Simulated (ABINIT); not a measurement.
# Quasiparticle gap of PbI2 (P-3m1) in ABINIT, part 2 of 3

Aim: the G0W0 gap of PbI2 (P-3m1) on PBE, step by step.

ABINIT 10.8.3; PBE and many-body steps on it, plane waves. Known limits of the many-body steps: not at the basis limit; no spin-orbit coupling; coarse k mesh.

So far. Step 2 (Ground state): The gap is direct, at (0.000, 0.000, 0.500).

## Step 3: Bands along the symmetry lines

Level of this step: DFT, PBE, plane waves, norm-conserving pseudopotentials (ABINIT).

The cheap functional maps the bands first; the places of the edges decide which points the dearer methods must see.

The input, run.abi:

```
acell 3*1.0 Angstrom
rprim 
  4.554999999978 0.000000000005 0.000000000000
  -2.277499999993 3.944745714217 0.000000000000
  0.000000000000 0.000000000000 6.977000000000
ntypat 2
znucl 82 53
natom 3
typat 1 2 2
xred 
  0.000000000000 0.000000000000 0.000000000000
  0.333333333333 0.666666666667 0.265000000000
  0.666666666667 0.333333333333 0.735000000000
pp_dirpath "pseudos"
pseudos "Pb.upf, I.upf"
ecut 34
iscf -2
irdden 1
kptopt 0
nkpt 39
kpt 
  0.00000000 0.00000000 0.00000000
  0.12500000 0.00000000 0.00000000
  0.25000000 0.00000000 0.00000000
  0.37500000 0.00000000 0.00000000
  0.50000000 0.00000000 0.00000000
  0.45833333 0.08333333 0.00000000
  0.41666666 0.16666666 0.00000000
  0.37500000 0.25000000 0.00000000
  0.33333333 0.33333333 0.00000000
  0.25000000 0.25000000 0.00000000
  0.16666666 0.16666666 0.00000000
  0.08333333 0.08333333 0.00000000
  0.00000000 0.00000000 0.00000000
  0.00000000 0.00000000 0.12500000
  0.00000000 0.00000000 0.25000000
  0.00000000 0.00000000 0.37500000
  0.00000000 0.00000000 0.50000000
  0.12500000 0.00000000 0.50000000
  0.25000000 0.00000000 0.50000000
  0.37500000 0.00000000 0.50000000
  0.50000000 0.00000000 0.50000000
  0.45833333 0.08333333 0.50000000
  0.41666666 0.16666666 0.50000000
  0.37500000 0.25000000 0.50000000
  0.33333333 0.33333333 0.50000000
  0.25000000 0.25000000 0.50000000
  0.16666666 0.16666666 0.50000000
  0.08333333 0.08333333 0.50000000
  0.00000000 0.00000000 0.50000000
  0.50000000 0.00000000 0.50000000
  0.50000000 0.00000000 0.37500000
  0.50000000 0.00000000 0.25000000
  0.50000000 0.00000000 0.12500000
  0.50000000 -0.00000000 0.00000000
  0.33333333 0.33333333 0.50000000
  0.33333333 0.33333333 0.37500000
  0.33333333 0.33333333 0.25000000
  0.33333333 0.33333333 0.12500000
  0.33333333 0.33333333 0.00000000
istwfk *1
nband 43
nbdbuf 2
tolwfr 1e-08
nstep 40
prtwf 0
prtvol 0
indata_prefix "in"
outdata_prefix "out"
tmpdata_prefix "tmp"
```

Started as:

```bash
$ OMP_NUM_THREADS=1 mpirun -n 4 abinit run.abi > log
```

Numbers of over 12 decimals in the logs are rounded to 6 here.

Output:

```text
.Version 10.8.3 of ABINIT. v10.8.2 released Aug 2026.

 Symmetries : space group P-3 m 1 (#164); Bravais hP (primitive hexag.)
[... echo of the input left out ...]
== DATASET  1 ==================================================================
-   mpi_nproc: 4, omp_nthreads: 1 (-1 if OMP is not activated)

--- !DatasetInfo
iteration_state: {dtset: 1, }
dimensions: {natom: 3, nkpt: 39, mband: 43, nsppol: 1, nspinor: 1, nspden: 1, mpw: 8051, }
cutoff_energies: {ecut:  34.0, pawecutdg:  -1.0, }
electrons: {nelect:   7.20000000E+01, charge:   0.00000000E+00, occopt:   1.00000000E+00, tsmear:   1.00000000E-02, }

 Real(R)+Recip(G) space primitive vectors, cartesian coordinates (Bohr,Bohr^-1):
 R(1)=  8.6077025  0.0000000  0.0000000  G(1)=  0.1161750  0.0670737  0.0000000
 R(2)= -4.3038513  7.4544890  0.0000000  G(2)=  0.0000000  0.1341474  0.0000000
 R(3)=  0.0000000  0.0000000 13.1846192  G(3)=  0.0000000  0.0000000  0.0758460
 Unit cell volume ucvol=  8.4600459E+02 bohr^3
 Angles (23,13,12)=  9.00000000E+01  9.00000000E+01  1.20000000E+02 degrees

 getcut: wavevector=  0.0000  0.0000  0.0000  ngfft=  48  48  72
         ecut(hartree)=     34.000   => boxcut(ratio)=   2.08046

--- Pseudopotential description ------------------------------------------------
- Pb Generated using ONCVPSP code by D. R. Hamann
- 82.00000  22.00000  220131                  znucl, zion, pspdat
12 -101130 3 -1 1692                          pspcod,pspxc,lmax,lloc,mmax
     nproj     2     2     2     1
  pspatm : epsatm=   27.21822286
         --- l  ekb(1:nproj) -->
             0   15.655587    1.914583
             1    7.187683    1.168328
             2    3.424574    0.432546
             3    9.337611
 pspatm: atomic psp has been read  and splines computed

- I Generated using ONCVPSP code by D. R. Hamann
- 53.00000  25.00000  220131                  znucl, zion, pspdat
12 -101130 3 -1 1188                          pspcod,pspxc,lmax,lloc,mmax
     nproj     2     2     2     2
  pspatm : epsatm=   25.72445091
         --- l  ekb(1:nproj) -->
[...]
pspatm: atomic psp has been read  and splines computed

--------------------------------------------------------------------------------

================================================================================
 prteigrs : about to open file out_EIG
 Non-SCF case, kpt    1 (  0.00000  0.00000  0.00000), residuals and eigenvalues=
  8.42E-09  7.66E-09  6.80E-09  2.51E-09  5.58E-09  3.16E-09  7.14E-09  3.06E-09
  5.77E-09  5.05E-09  3.40E-09  6.49E-09  7.05E-09  3.28E-09  4.11E-09  2.04E-09
  3.14E-09  1.74E-09  3.01E-09  6.95E-09  1.51E-09  8.29E-09  6.05E-09  8.35E-09
[...]
-6.2912E+00 -6.2912E+00 -4.9634E+00 -4.3330E+00 -4.3329E+00 -4.3326E+00
 -4.3326E+00 -4.3326E+00 -4.3326E+00 -2.8208E+00 -2.8205E+00 -2.8205E+00
 -1.4621E+00 -1.4620E+00 -1.4620E+00 -1.4608E+00 -1.4608E+00 -1.4605E+00
[...]
4.4206E-01
 Non-SCF case, kpt    3 (  0.25000  0.00000  0.00000), residuals and eigenvalues=
[...]
4.5211E-01
[...]
Non-SCF case, kpt   38 (  0.33333  0.33333  0.12500), residuals and eigenvalues=
[...]
4.8591E-01
 Non-SCF case, kpt   39 (  0.33333  0.33333  0.00000), residuals and eigenvalues=
[...]
5.3366E-02  5.3366E-02  6.0823E-02  8.6484E-02  8.6484E-02  1.2056E-01
  3.0447E-01  3.0447E-01  3.1484E-01  3.8341E-01  4.1125E-01  4.1125E-01
  4.8422E-01

--- !ResultsGS
iteration_state: {dtset: 1, }
comment   : Summary of ground state results
lattice_vectors:
- [  8.6077025,   0.0000000,   0.0000000, ]
- [ -4.3038513,   7.4544890,   0.0000000, ]
- [  0.0000000,   0.0000000,  13.1846192, ]
lattice_lengths: [   8.60770,    8.60770,   13.18462, ]
lattice_angles: [ 90.000,  90.000, 120.000, ] # degrees, (23, 13, 12)
lattice_volume:   8.4600459E+02
convergence: {deltae:  0.000E+00, res2:  0.000E+00, residm:  9.955E-09, diffor:  0.000E+00, }
etotal    :  -8.34903202E+02
entropy   :   0.00000000E+00
fermie    :   1.45742009E-01
cartesian_stress_tensor: null
pressure_GPa: null
xred      :
- [  0.0000E+00,   0.0000E+00,   0.0000E+00, Pb]
- [  3.3333E-01,   6.6667E-01,   2.6500E-01,  I]
- [  6.6667E-01,   3.3333E-01,   7.3500E-01,  I]
cartesian_forces: null
force_length_stats: {min: null, max: null, mean: null, }

 Integrated electronic density in atomic spheres:
 ------------------------------------------------
 Atom  Sphere_radius  Integrated_density
[...]
================================================================================

 ----iterations are completed or convergence reached----

 Mean square residual over all n,k,spin=   49.701E-10; max=  99.547E-10
 reduced coordinates (array xred) for    3 atoms
[...]
cartesian coordinates (angstrom) at end:
    1      0.000000     0.000000     0.000000
    2     -2.67e-12     2.629830     1.848905
    3      2.277500     1.314915     5.128095
 length scales=  1.889726125908  1.889726125908  1.889726125908 bohr
              =  1.000000000000  1.000000000000  1.000000000000 angstroms
 prteigrs : about to open file out_EIG
 Eigenvalues (hartree) for nkpt=  39  k points:
 kpt#   1, nband= 43, wtk=  1.00000, kpt=  0.0000  0.0000  0.0000 (reduced coord)
[...]
kpt#   2, nband= 43, wtk=  1.00000, kpt=  0.1250  0.0000  0.0000 (reduced coord)
[...]
kpt#   3, nband= 43, wtk=  1.00000, kpt=  0.2500  0.0000  0.0000 (reduced coord)
[...]
kpt#  38, nband= 43, wtk=  1.00000, kpt=  0.3333  0.3333  0.1250 (reduced coord)
[...]
0.41404    0.41404    0.48591
 kpt#  39, nband= 43, wtk=  1.00000, kpt=  0.3333  0.3333  0.0000 (reduced coord)
[...]
-0.44584   -0.44578   -0.44578   -0.27386   -0.27386   -0.12944    0.05337    0.05337
   0.06082    0.08648    0.08648    0.12056    0.30447    0.30447    0.31484    0.38341
   0.41125    0.41125    0.48422

== END DATASET(S) ==============================================================
================================================================================

 -outvars: echo values of variables after computation  --------
            nband          43
             nkpt          39
          spgroup         164
 [... the other variables as echoed above ...]

 Calculation completed.
```

It took 72 s on 4 MPI ranks of Arm Neoverse V1, shared host; peak memory 0.55 GiB.

Numbers from this step:

```yaml
gap: 2.234 eV
k_of_the_valence_top: 0, 0, 0.5
k_of_the_conduction_bottom: 0, 0, 0.5
least_direct_gap: 2.234 eV
```

The gap is 2.234 eV, as in the run before at this level.

Electronic bands along the path, in eV, zero at the top of the highest filled band:

| point | band 33 | band 34 | band 35 | band 36 | band 37 | band 38 | band 39 | band 40 |
| --- | --- | --- | --- | --- | --- | --- | --- | --- |
| Γ | -1.02 | -0.93 | -0.93 | -0.71 | 2.48 | 3.38 | 3.38 | 6.42 |
| halfway | -1.71 | -0.76 | -0.72 | -0.23 | 2.85 | 3.65 | 3.76 | 5.90 |
| M | -2.08 | -1.56 | -0.77 | -0.38 | 2.89 | 3.72 | 4.76 | 5.13 |
| halfway | -2.29 | -1.50 | -1.29 | -0.50 | 3.61 | 3.98 | 4.70 | 5.60 |
| K | -2.31 | -1.61 | -1.61 | -0.69 | 4.32 | 4.32 | 4.60 | 6.47 |
| halfway | -1.37 | -1.30 | -0.73 | -0.27 | 3.35 | 3.54 | 3.87 | 6.19 |
| Γ | -1.02 | -0.93 | -0.93 | -0.71 | 2.48 | 3.38 | 3.38 | 6.42 |
| halfway | -1.11 | -0.82 | -0.82 | -0.27 | 2.36 | 3.29 | 3.29 | 6.56 |
| A | -1.15 | -0.75 | -0.75 | 0.00 | 2.23 | 3.20 | 3.20 | 6.47 |
| halfway | -1.54 | -1.34 | -0.97 | -0.44 | 3.17 | 3.79 | 4.03 | 6.12 |
| L | -1.73 | -1.34 | -1.14 | -0.66 | 3.25 | 3.77 | 4.17 | 5.86 |
| halfway | -2.19 | -0.92 | -0.84 | -0.38 | 3.39 | 3.71 | 3.99 | 6.40 |
| H | -2.66 | -0.77 | -0.77 | -0.08 | 3.39 | 3.39 | 4.19 | 7.10 |
| halfway | -1.76 | -1.18 | -1.07 | -0.21 | 3.20 | 3.90 | 4.07 | 6.21 |
| A | -1.15 | -0.75 | -0.75 | 0.00 | 2.23 | 3.20 | 3.20 | 6.47 |
| jump to L | -1.73 | -1.34 | -1.14 | -0.66 | 3.25 | 3.77 | 4.17 | 5.86 |
| halfway | -1.99 | -1.12 | -0.94 | -0.73 | 3.12 | 3.94 | 4.19 | 5.47 |
| M | -2.08 | -1.56 | -0.77 | -0.38 | 2.89 | 3.72 | 4.76 | 5.13 |
| jump to H | -2.66 | -0.77 | -0.77 | -0.08 | 3.39 | 3.39 | 4.19 | 7.10 |
| halfway | -2.50 | -1.15 | -1.15 | -0.37 | 3.84 | 3.84 | 4.40 | 6.70 |
| K | -2.31 | -1.61 | -1.61 | -0.69 | 4.32 | 4.32 | 4.60 | 6.47 |

## Step 4: Empty states on the mesh, 3×3×2 mesh, 296 bands

The sums over transitions need many empty states on a uniform mesh; this step solves for them.

The input, run.abi:

```
acell 3*1.0 Angstrom
rprim 
  4.554999999978 0.000000000005 0.000000000000
  -2.277499999993 3.944745714217 0.000000000000
  0.000000000000 0.000000000000 6.977000000000
ntypat 2
znucl 82 53
natom 3
typat 1 2 2
xred 
  0.000000000000 0.000000000000 0.000000000000
  0.333333333333 0.666666666667 0.265000000000
  0.666666666667 0.333333333333 0.735000000000
pp_dirpath "pseudos"
pseudos "Pb.upf, I.upf"
ecut 34
ngkpt 3 3 2
nshiftk 1
shiftk 0 0 0
kptopt 1
chksymbreak 0
iscf -2
irdden 1
istwfk *1
nband 296
nbdbuf 26
tolwfr 1e-09
nstep 60
prtvol 0
indata_prefix "in"
outdata_prefix "out"
tmpdata_prefix "tmp"
```

Output:

```text
.Version 10.8.3 of ABINIT. v10.8.2 released Aug 2026.

 Symmetries : space group P-3 m 1 (#164); Bravais hP (primitive hexag.)
[... echo of the input left out ...]
== DATASET  1 ==================================================================
-   mpi_nproc: 4, omp_nthreads: 1 (-1 if OMP is not activated)

--- !DatasetInfo
iteration_state: {dtset: 1, }
dimensions: {natom: 3, nkpt: 6, mband: 296, nsppol: 1, nspinor: 1, nspden: 1, mpw: 8051, }
cutoff_energies: {ecut:  34.0, pawecutdg:  -1.0, }
electrons: {nelect:   7.20000000E+01, charge:   0.00000000E+00, occopt:   1.00000000E+00, tsmear:   1.00000000E-02, }

 Real(R)+Recip(G) space primitive vectors, cartesian coordinates (Bohr,Bohr^-1):
 R(1)=  8.6077025  0.0000000  0.0000000  G(1)=  0.1161750  0.0670737  0.0000000
 R(2)= -4.3038513  7.4544890  0.0000000  G(2)=  0.0000000  0.1341474  0.0000000
 R(3)=  0.0000000  0.0000000 13.1846192  G(3)=  0.0000000  0.0000000  0.0758460
 Unit cell volume ucvol=  8.4600459E+02 bohr^3
 Angles (23,13,12)=  9.00000000E+01  9.00000000E+01  1.20000000E+02 degrees

 getcut: wavevector=  0.0000  0.0000  0.0000  ngfft=  48  48  72
         ecut(hartree)=     34.000   => boxcut(ratio)=   2.08046

--- Pseudopotential description ------------------------------------------------
- Pb Generated using ONCVPSP code by D. R. Hamann
- 82.00000  22.00000  220131                  znucl, zion, pspdat
12 -101130 3 -1 1692                          pspcod,pspxc,lmax,lloc,mmax
     nproj     2     2     2     1
  pspatm : epsatm=   27.21822286
         --- l  ekb(1:nproj) -->
             0   15.655587    1.914583
             1    7.187683    1.168328
             2    3.424574    0.432546
             3    9.337611
 pspatm: atomic psp has been read  and splines computed

- I Generated using ONCVPSP code by D. R. Hamann
- 53.00000  25.00000  220131                  znucl, zion, pspdat
12 -101130 3 -1 1188                          pspcod,pspxc,lmax,lloc,mmax
     nproj     2     2     2     2
  pspatm : epsatm=   25.72445091
         --- l  ekb(1:nproj) -->
[...]
pspatm: atomic psp has been read  and splines computed

--------------------------------------------------------------------------------

================================================================================
 prteigrs : about to open file out_EIG
 Non-SCF case, kpt    1 (  0.00000  0.00000  0.00000), residuals and eigenvalues=
  2.91E-10  9.78E-10  5.55E-10  1.23E-10  7.66E-10  7.95E-10  9.70E-10  2.49E-10
  7.42E-10  9.84E-10  2.52E-10  9.83E-10  7.94E-10  7.57E-10  8.36E-10  7.08E-10
  7.81E-10  7.76E-11  6.24E-10  5.00E-10  7.02E-10  8.86E-10  3.36E-10  4.40E-10
[...]
-6.2912E+00 -6.2912E+00 -4.9634E+00 -4.3330E+00 -4.3329E+00 -4.3326E+00
 -4.3326E+00 -4.3326E+00 -4.3326E+00 -2.8208E+00 -2.8205E+00 -2.8205E+00
 -1.4621E+00 -1.4620E+00 -1.4620E+00 -1.4608E+00 -1.4608E+00 -1.4605E+00
[...]
3.1924E+00  3.1924E+00  3.2058E+00  3.2207E+00  3.2207E+00  3.2277E+00
  3.2335E+00  3.2335E+00  3.2434E+00  3.2705E+00  3.2772E+00  3.2778E+00
  3.2812E+00  3.2848E+00
 prteigrs : prtvol=0 or 1, do not print more k-points.

--- !ResultsGS
iteration_state: {dtset: 1, }
comment   : Summary of ground state results
lattice_vectors:
- [  8.6077025,   0.0000000,   0.0000000, ]
- [ -4.3038513,   7.4544890,   0.0000000, ]
- [  0.0000000,   0.0000000,  13.1846192, ]
lattice_lengths: [   8.60770,    8.60770,   13.18462, ]
lattice_angles: [ 90.000,  90.000, 120.000, ] # degrees, (23, 13, 12)
lattice_volume:   8.4600459E+02
convergence: {deltae:  0.000E+00, res2:  0.000E+00, residm:  9.973E-10, diffor:  0.000E+00, }
etotal    :  -8.34903202E+02
entropy   :   0.00000000E+00
fermie    :   1.45742009E-01
cartesian_stress_tensor: null
pressure_GPa: null
xred      :
- [  0.0000E+00,   0.0000E+00,   0.0000E+00, Pb]
- [  3.3333E-01,   6.6667E-01,   2.6500E-01,  I]
- [  6.6667E-01,   3.3333E-01,   7.3500E-01,  I]
cartesian_forces: null
force_length_stats: {min: null, max: null, mean: null, }

 Integrated electronic density in atomic spheres:
 ------------------------------------------------
 Atom  Sphere_radius  Integrated_density
[...]
================================================================================

 ----iterations are completed or convergence reached----

 Mean square residual over all n,k,spin=   41.227E-11; max=  99.731E-11
 reduced coordinates (array xred) for    3 atoms
[...]
0.333333333333      0.666666666667      0.265000000000
       0.666666666667      0.333333333333      0.735000000000

 cartesian coordinates (angstrom) at end:
    1      0.000000     0.000000     0.000000
    2     -2.67e-12     2.629830     1.848905
    3      2.277500     1.314915     5.128095
 length scales=  1.889726125908  1.889726125908  1.889726125908 bohr
              =  1.000000000000  1.000000000000  1.000000000000 angstroms
 prteigrs : about to open file out_EIG
 Eigenvalues (hartree) for nkpt=   6  k points:
 kpt#   1, nband=296, wtk=  0.05556, kpt=  0.0000  0.0000  0.0000 (reduced coord)
[...]
3.18906    3.18906    3.19237    3.19237    3.20580    3.22072    3.22072    3.22768
   3.23350    3.23350    3.24336    3.27051    3.27720    3.27783    3.28123    3.28477
 prteigrs : prtvol=0 or 1, do not print more k-points.

== END DATASET(S) ==============================================================
================================================================================

 -outvars: echo values of variables after computation  --------
            nband         296
             nkpt           6
          spgroup         164
 [... the other variables as echoed above ...]

 Calculation completed.
```

Elapsed: 4.6 min, on 4 MPI ranks; peak memory 0.59 GiB; 18 min of CPU time.

This step gave:

```yaml
gap: 2.234 eV
k_of_the_valence_top: 0, 0, 0.5
k_of_the_conduction_bottom: 0, 0, 0.5
least_direct_gap: 2.234 eV
k_points_computed: 6
lowest_point_of_the_top_converged_band_above_the_valence_top: 79.8763 eV
```

On this mesh the gap is 2.234 eV.

## Step 5: Screening, 3×3×2 mesh, 270 bands, screening to 130.6 eV

The RPA dielectric matrix is built and inverted for each q.

This step: RPA screening on PBE, plane waves, norm-conserving pseudopotentials.

Edit run.abi of step 4 so:

```diff
@@ -21,10 +21,11 @@
 chksymbreak 0
-iscf -2
-irdden 1
 istwfk *1
-nband 296
-nbdbuf 26
-tolwfr 1e-09
-nstep 60
-prtvol 0
+occopt 1
+irdwfk 1
+optdriver 3
+nband 270
+ecuteps 4.8
+inclvkb 2
+awtr 1
+symchi 1
 indata_prefix "in"
```

Output:

```text
.Version 10.8.3 of ABINIT. v10.8.2 released Aug 2026.

 Symmetries : space group P-3 m 1 (#164); Bravais hP (primitive hexag.)
[... echo of the input left out ...]
== DATASET  1 ==================================================================
-   mpi_nproc: 4, omp_nthreads: 1 (-1 if OMP is not activated)

--- !DatasetInfo
iteration_state: {dtset: 1, }
dimensions: {natom: 3, nkpt: 6, mband: 270, nsppol: 1, nspinor: 1, nspden: 1, mpw: 8051, }
cutoff_energies: {ecut:  34.0, pawecutdg:  -1.0, }
electrons: {nelect:   7.20000000E+01, charge:   0.00000000E+00, occopt:   1.00000000E+00, tsmear:   1.00000000E-02, }

 SCREENING: Calculation of the susceptibility and dielectric matrices

 Based on a program developped by R.W. Godby, V. Olevano, G. Onida, and L. Reining.
 Incorporated in ABINIT by V. Olevano, G.-M. Rignanese, and M. Torrent.
.Using double precision arithmetic ; gwpc =  8

[... cell and pseudopotentials left out ...]
--------------------------------------------------------------------------------

 ==== K-mesh for the wavefunctions ====
 Number of points in the irreducible wedge :     6
[... list of points left out ...]
 Together with 12 symmetry operations and time-reversal symmetry
 yields    18 points in the full Brillouin Zone.

 ==== Q-mesh for the screening function ====
 Number of points in the irreducible wedge :     6
[... list of points left out ...]
 Together with 12 symmetry operations and time-reversal symmetry
 yields    18 points in the full Brillouin Zone.

 setmesh: FFT mesh size selected  =    27x   27x   48
          total number of points  =        34992

 vcoul_init : cutoff-mode = AUXILIARY_FUNCTION
 q-points for optical limit:   1
     1)      0.000010    0.000020    0.000030

- screening: taking advantage of time-reversal symmetry
- Maximum band index for partially occupied states nbvw = 36
- Remaining bands to be divided among processors   nbcw = 234
- Number of bands treated by each node ~58

 Number of electrons calculated from density =   72.0000; Expected =   72.0000
 average of density, n =  0.085106
 r_s =    1.4103
 omega_plasma =   28.1407 [eV]

 calculating chi0 at frequencies [eV] :
  1    0.000000E+00    0.000000E+00
  2    0.000000E+00    2.814074E+01

--------------------------------------------------------------------------------
  q-point number  1        q = ( 0.000000, 0.000000, 0.000000) [r.l.u.]
--------------------------------------------------------------------------------
[... chi0 elements left out ...]
 For q-point:  0.000010 0.000020 0.000030
  dielectric constant =   6.0901
  dielectric constant without local fields =   7.5591

  Average fulfillment of the sum rule on Im[epsilon] for q-point    1 :     71.99  [%]
[... wings left out ...]
  q-point number  2        q = ( 0.333333, 0.000000, 0.000000) [r.l.u.]
--------------------------------------------------------------------------------
[... chi0 elements left out ...]
  Average fulfillment of the sum rule on Im[epsilon] for q-point    2 :     75.82  [%]

 [... 4 further q-points ...]
```

It took 3.1 min on 4 MPI ranks; peak memory 2 GiB.

Numbers from this step:

| Property | Result |
| --- | --- |
| ε∞ with local fields, on this mesh, along the program's q direction | 6.090 |
| the same without local fields | 7.559 |
| plasma frequency | 28.14 eV |
| plane waves in the screening matrix | 439 |

Local fields lower ε∞ by 19 %. On a Γ-centred mesh this coarse the value itself is usually too large, while a short band sum pulls it down.

(Continued in part 3 of 3.)

[Paths, hosts, dates, memory and timing lines, banners, echoed tables and standing remarks are left out of the program output.]

[Logs are printed without paths, hosts, clocks, repeated set-up lines and the standing remarks that a program may print on its own settings, such as how far it seeks lower states.]

[Runs of the session that timed out or met a known fault of the program may be left out.]

[Hosts, paths, dates, database ids (printed as entryN), source tags and the programs' standing remarks are cut or masked in the printed files.]

[G0W0 gaps are taken among the corrected bands and points alone; a level outside them can change the order at an edge.]

[Where the unnamed code stands beside ABINIT at settings called matched, ABINIT's density can come from a denser mesh and the files from another edition; pairs whose starting gaps differed by over 0.03 eV were left out, so agreement reads better than it is.]
